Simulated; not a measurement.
# P_Al (0) in a 64-atom cell of AlP (F-43m), part 2 of 2

How does the lattice of AlP (F-43m) respond to P_Al at charge 0, and which states lie at the filling edge? The model is a cell of 64 host atoms with 1 Al taken out and 1 P put in.

Plane-wave PAW DFT, LDA; relaxation and single points of a defect supercell.

So far: Starting point; Relaxing the atoms, LDA.

### 3. Single point on the relaxed structure

Level of this step: plane-wave PAW DFT, LDA; single point of a neutral defect supercell on the structure relaxed with LDA.

The relaxed structure is kept and the sampling changed to a 2×2×2 shifted mesh. This run also reports how far each state near the gap is spread.

The sampling is now a 2×2×2 shifted mesh.

The input, q0.point/input.yaml:

```yaml
crystal:
  checkpoint: "../q0.relax_smeared.run"
  host: checkpoint
basis:
  ecutwfc: 420
  xc_grid: 2
hamiltonian:
  xc: lda
kpoints:
  mp_grid: { grid: [2, 2, 2], shift: [0.5, 0.5, 0.5] }
scf:
  occupations: { method: fermi_dirac, width: 0.01 }
  max_iter: 60
output:
  forces: true
  eigenvalues: true
  charged_corrections:
    epsilon: 8.31
    static_epsilon: 10.54
    defect_position: [0.5, 0.5, 0.5]
  eigenstates: { localisation: true }
  populations: true
  band_densities: [{ bands: [v1, v1] }, { bands: [c1, c1] }]
  write_density: true
  write_potential: true
  volumetric_format: npy
checkpoint:
  write: "../q0.point.run"
  compress: false
  write_wavefunctions: false
  write_every: 100000
```

The run is started by

```bash
> dft run input.yaml --threads 4 --pin off --max-ram 9420MiB --backend cpu --events-out ev --progress --plain --runs-dir out
```

Numbers of over 12 decimals in the logs are rounded to 6 here.

What it wrote:

```text
[...]
crystal.checkpoint: the structure is that of <dir>, a `relax` run, at its step 4: its result, under lda at a charge of 0 e; 64 atoms read, 0 with a starting moment; no density is read with it (checkpoint.read); crystal.structure_sha256 for this input is
[...]
Crystal: 64 atoms, lattice volume = 1283.528 Å³
Basis set: ecut = 420 eV, 25173 PW (Γ), exchange–correlation on 150×150×150 points (8 copies of the dense FFT grid, shifted against one another)
Bands: 193, of which v1, the nominal top of the filled ones, is band 129 counted from 1 (128 counted from 0)
Symmetry: 1 space group operations
[...]
k-points: 4 of 8 (time reversal used)
[...]
SCF iter   1: F=—  HF=-39891.624441 eV  |F-HF|=—  |Δ(HF+E_count)|=         —  Δρ=4.72e-3  dr2=3.82e-1  ethr=1.77e-3  ⟨swp⟩=8.0  Hψ=4148  notcnv=0  defer=132
[...]
SCF iter   8: F=-39891.506618 eV  HF=-39891.506618 eV  |F-HF|=1.58e-8  |Δ(HF+E_count)|=   3.39e-8  Δρ=7.66e-7  dr2=2.11e-8  ethr=3.88e-11  ⟨swp⟩=24.0  Hψ=7463  notcnv=0
SCF 1 converged in 8 iterations: F = -39891.506618 eV  dr2 = 2.11e-8
[...]
SCF converged after 8 iterations
Free energy (F): -39891.506618 eV
[...]
Internal energy: -39891.506618 eV  (E = F + TS)
E sigma→0 (E₀):  -39891.506618 eV
Fermi energy:    6.518400 eV
[...]
--- Forces (eV/Å), atoms counted from 1 ---
  atom   1  Al    -0.00038388     0.00073018    -0.00017921
  atom   2  Al    -0.03501676    -0.00167329     0.00211205
  [... 5 atoms left out ...]
  atom   8  P      0.01787758     0.02361631    -0.01744982
  [... 10 atoms left out ...]
  atom  19  Al    -0.00786453    -0.00959673    -0.03125519
  [... 11 atoms left out ...]
  atom  31  P      0.01260173    -0.01350648     0.01725076
  [... 2 atoms left out ...]
  atom  34  Al     0.02593695    -0.00941620     0.00530710
  [... 9 atoms left out ...]
  atom  44  Al     0.00603460    -0.02748090     0.00712772
  [... 1 atom left out ...]
  atom  46  P     -0.01411395    -0.00472377    -0.00638462
  [... 3 atoms left out ...]
  atom  50  Al    -0.02816587    -0.00690208    -0.00531857
  atom  51  Al     0.00673015    -0.01057830     0.02792191
  [... 1 atom left out ...]
  atom  53  P     -0.01740795     0.01698693     0.00869828
  [... 3 atoms left out ...]
  atom  57  P      0.00081091    -0.00699894    -0.00206193
  [... 7 atoms left out ...]
  max |Σ_I F_I| component: 3.91e-5 eV/Å
--- Band table (eV) ---
[...]
[... further k-points left out ...]
--- Löwdin populations: 64 sites ---
  site symbol       q [e]
     0     Al      2.6271
     1     Al      2.6249
  [... 5 atoms left out ...]
     7      P      5.2078
  [... 10 atoms left out ...]
    18     Al      2.6318
  [... 11 atoms left out ...]
    30      P      5.2073
  [... 2 atoms left out ...]
    33     Al      2.6318
  [... 9 atoms left out ...]
    43     Al      2.6319
  [... 1 atom left out ...]
    45      P      5.2064
  [... 3 atoms left out ...]
    49     Al      2.6318
    50     Al      2.6318
  [... 1 atom left out ...]
    52      P      5.2060
  [... 3 atoms left out ...]
    56      P      4.7942
  [... 7 atoms left out ...]
  spilling = 0.007849 (of n_electrons = 258.000000)
--- Band densities, each state counted as filled ---
  window                                       electrons  max residual (eV)  cut levels
  bands: [v1, v1]                               2.000000             3.1e-9           0
  bands: [c1, c1]                               2.000000             4.5e-4           2
```

Elapsed: 81 s, on 4 threads of Arm Neoverse V1, shared host; peak memory 4.2 GiB; 5.3 min of CPU time.

Under LDA at a 2×2×2 shifted mesh the largest force component on this structure is 0.05 eV/Å.

States next to the filling edge at the first k-point, on the run's own zero (eigenstates.tsv). The participation number counts the atoms that a state is spread over, of 64; bands count from 0.

```tsv
spin	band	energy (eV)	occupation	participation	largest share on	share
both	123	4.530	2.00	42.0	P22	0.06
both	124	4.530	2.00	42.0	P39	0.06
both	125	4.575	2.00	44.9	P29	0.03
both	126	4.848	2.00	49.1	P62	0.03
both	127	4.848	2.00	49.1	P61	0.03
both	128	6.203	2.00	14.3	P57	0.13
both	129	6.842	0.00	49.1	P57	0.07
both	130	6.843	0.00	49.3	P57	0.07
both	131	6.920	0.00	39.1	P57	0.08
both	132	7.441	0.00	33.5	P57	0.11
both	133	7.442	0.00	33.5	P57	0.11
```

Under LDA at the first k-point of a 2×2×2 shifted mesh, the highest filled state is spread over 14 of 64 atoms, and the lowest empty one, 0.64 eV above it, is spread over 49 of 64 atoms.

Löwdin populations of the atoms near the centre, and their excess over far atoms of the same element, which can also hold differences between inequivalent host sites (the log counts sites from 0):

```tsv
atom	distance from the centre (Å)	electrons	excess
P57	0.01	4.794	-0.520
P53	2.36	5.206	-0.108
P8	2.37	5.208	-0.106
P46	2.37	5.206	-0.108
P31	2.38	5.207	-0.107
Al34	3.83	2.632	0.004
Al51	3.83	2.632	0.004
Al19	3.83	2.632	0.004
```

Smooth density of the highest filled band in the ac plane at fractional y = 0.500, through the centre, with atoms of Al and P within 0.45 Å of it.

Ten steps, logarithmic in the rise over the least value, from '_' (0.000 Å⁻³) to '@' (0.066 Å⁻³), each cell a mean:
```
..::::..______________________________________________..::::::
::::::........__________________________________..........::::
........::::::..________________________________..::::::......
____..::::::::..________________________________..::--::....__
____....::::::..________________________________..::::::....__
________....____________....::::::......__________......______
__________________..::------------------::....________________
________________..--==++++====----==++++==--::________________
________________::==++++++==::::::--++++++==--..______________
______________..::==++++==--**####++--++++++--::______________
______________..--====----##@@@@@@@@++::====--::..____________
______________..::----::++@@@@##%%@@##--::----::..____________
______________..::----::==%%@@@@@@@@##----==--::..____________
______________..::======--++%%@@@@##==--====--::______________
________________::==++++++----====::==++++++--..______________
________________..--++++++==--::--==++++++==::..______________
__________________::--========----========--..________________
____________________....::::::::::::::::....__________________
____..........______________........____________..........____
____..::::::::..________________________________..::::::....__
__....::::::::..________________________________..::::::....__
::::......::....________________________________....::......::
::::::......________________________________________....::::::
..::::..______________________________________________..::::..
```
Columns run along a (10.9 Å), rows up along c (10.9 Å). Atoms in or near the plane, at fractional coordinates: Al at (0.00, 0.00), Al at (0.25, 0.25), Al at (0.00, 0.50), Al at (0.25, 0.75), Al at (0.50, 0.00), Al at (0.75, 0.25), P at (0.50, 0.50), Al at (0.75, 0.75).

Smooth density of the lowest empty band in the ac plane at fractional y = 0.500, through the centre, with atoms of Al and P within 0.45 Å of it.

Values in units of 1e-2 Å⁻³, 13 rows by 16 columns, each cell a mean:
```
0.0 0.1 0.0 0.0 0.1 0.1 0.1 0.1 0.0 0.1 0.0 0.0 0.1 0.1 0.1 0.1
0.1 0.1 0.1 0.1 0.1 0.2 0.2 0.1 0.1 0.1 0.1 0.1 0.2 0.2 0.2 0.1
0.1 0.1 0.2 0.2 0.1 0.1 0.1 0.1 0.1 0.1 0.1 0.1 0.1 0.1 0.1 0.1
0.1 0.1 0.1 0.1 0.1 0.1 0.1 0.1 0.1 0.1 0.1 0.1 0.1 0.2 0.1 0.1
0.1 0.1 0.2 0.1 0.1 0.3 0.5 0.5 0.3 0.4 0.3 0.1 0.2 0.3 0.2 0.2
0.1 0.1 0.1 0.0 0.0 0.2 0.8 1.6 1.0 0.6 0.3 0.1 0.1 0.1 0.2 0.2
0.0 0.0 0.0 0.0 0.1 0.2 0.6 0.9 0.7 0.5 0.1 0.0 0.0 0.1 0.1 0.0
0.1 0.1 0.1 0.1 0.1 0.3 0.5 0.8 0.8 0.4 0.2 0.1 0.1 0.2 0.2 0.1
0.1 0.1 0.1 0.2 0.1 0.2 0.3 0.2 0.1 0.2 0.2 0.1 0.2 0.1 0.1 0.1
0.1 0.1 0.1 0.1 0.1 0.1 0.1 0.1 0.1 0.1 0.1 0.1 0.1 0.1 0.1 0.1
0.1 0.1 0.2 0.1 0.2 0.3 0.2 0.1 0.1 0.1 0.2 0.1 0.2 0.4 0.2 0.1
0.1 0.2 0.2 0.1 0.1 0.2 0.2 0.2 0.1 0.2 0.1 0.1 0.1 0.2 0.2 0.1
0.0 0.1 0.1 0.0 0.0 0.1 0.1 0.1 0.0 0.1 0.1 0.0 0.0 0.1 0.1 0.1
```
Columns run along a (10.9 Å), rows up along c (10.9 Å). Atoms in or near the plane, at fractional coordinates: Al at (0.00, 0.00), Al at (0.25, 0.25), Al at (0.00, 0.50), Al at (0.25, 0.75), Al at (0.50, 0.00), Al at (0.75, 0.25), P at (0.50, 0.50), Al at (0.75, 0.75).

Electrostatic potential energy in the ac plane at fractional y = 0.500, through the centre, with atoms of Al and P within 0.45 Å of it. With pseudopotentials it is smooth inside the atoms' cores, unlike the true potential.

Ten even steps from '0' (-14 eV) to '9' (10 eV), each cell a mean:
```
3127999999997213205899999998512
2368999999998632247899999998752
7888899889888887788889888988887
9999886556888999999887655788999
9999851111589999999873111378999
9999731551379999999861353058999
9999740330379999999861131168999
9999874224689999999875212578999
8888888778888998998888777888888
5678899999988765578899999998875
1147999999998400026899999998620
5216899999997100004899999998404
3127899999997200005899999998512
1368999999998631247899999998752
7888888888888887888888888888887
9999886556788999999887555788999
9999851111589999999873011378999
9999731551379999999851363058999
9999741330379999999861131168999
9999864224689999999875222578999
8898888778888988888888777888898
5678899999988765578899999998875
1147999999997411126899999998621
5216899999987125404899999998404
```
Columns run along a (10.9 Å; values clipped at the 3rd and 97th percentile), rows up along c (10.9 Å). Atoms in or near the plane, at fractional coordinates: Al at (0.00, 0.00), Al at (0.25, 0.25), Al at (0.00, 0.50), Al at (0.25, 0.75), Al at (0.50, 0.00), Al at (0.75, 0.25), P at (0.50, 0.50), Al at (0.75, 0.75).

### 4. Results

```
charge                                                                 : 0
total moment                                                           : none, the run has no spin polarisation
energy gained in the first finished relaxation of this state as set up : 0.84 eV, from the randomly displaced start
largest displacement from the ideal sites                              : 0.02 Å
neighbours of P57                                                      : P 2.37, P 2.37, P 2.37, P 2.37, Al 3.84, Al 3.84, Al 3.84, Al 3.84, Al 3.84, Al 3.84, Al 3.84, Al 3.84, Al 3.84, Al 3.84 Å
move of P57 off its site                                               : 0.00 Å
highest filled state at the first k-point                              : spread over 14 of 64 atoms
lowest empty state at the first k-point                                : 0.64 eV above it, spread over 49 of 64 atoms
```

**Reading.** At charge 0 the cell relaxes by 0.84 eV from its start (a figure that depends in part on that start) in its first finished relaxation; after the last one (LDA) atoms stand up to 0.02 Å from the ideal sites; at the first k-point the highest filled state is spread over 14 of 64 atoms and the lowest empty one lies 0.64 eV above it. place-levels (LDA) holds charge 0 at 0 μB (lowest) and 2 μB (0.51 eV over the lowest), and puts (+1/0) at 1.06 eV above the valence top, with a gap of 1.42 eV. The energy fell by 0.844 eV from the randomly displaced start; against the sites as typed, P8 ends farthest off, by 0.02 Å, once the mean shift is taken out. Keep in mind: LDA makes the gap too small and tends to spread out bound carriers.

[Logs are printed without paths, hosts, clocks, repeated set-up lines and the standing remarks that a program may print on its own settings, such as how far it seeks lower states.]

[Hosts, paths, dates, database ids (printed as entryN), source tags and the programs' standing remarks are cut or masked in the printed files.]

[A defect's name tells the site on which it was built; relaxed atoms can leave that site.]

[For some hosts the program warned that the k-mesh of the response run may be too coarse for force constants and the static dielectric constant; such warnings are not shown here.]
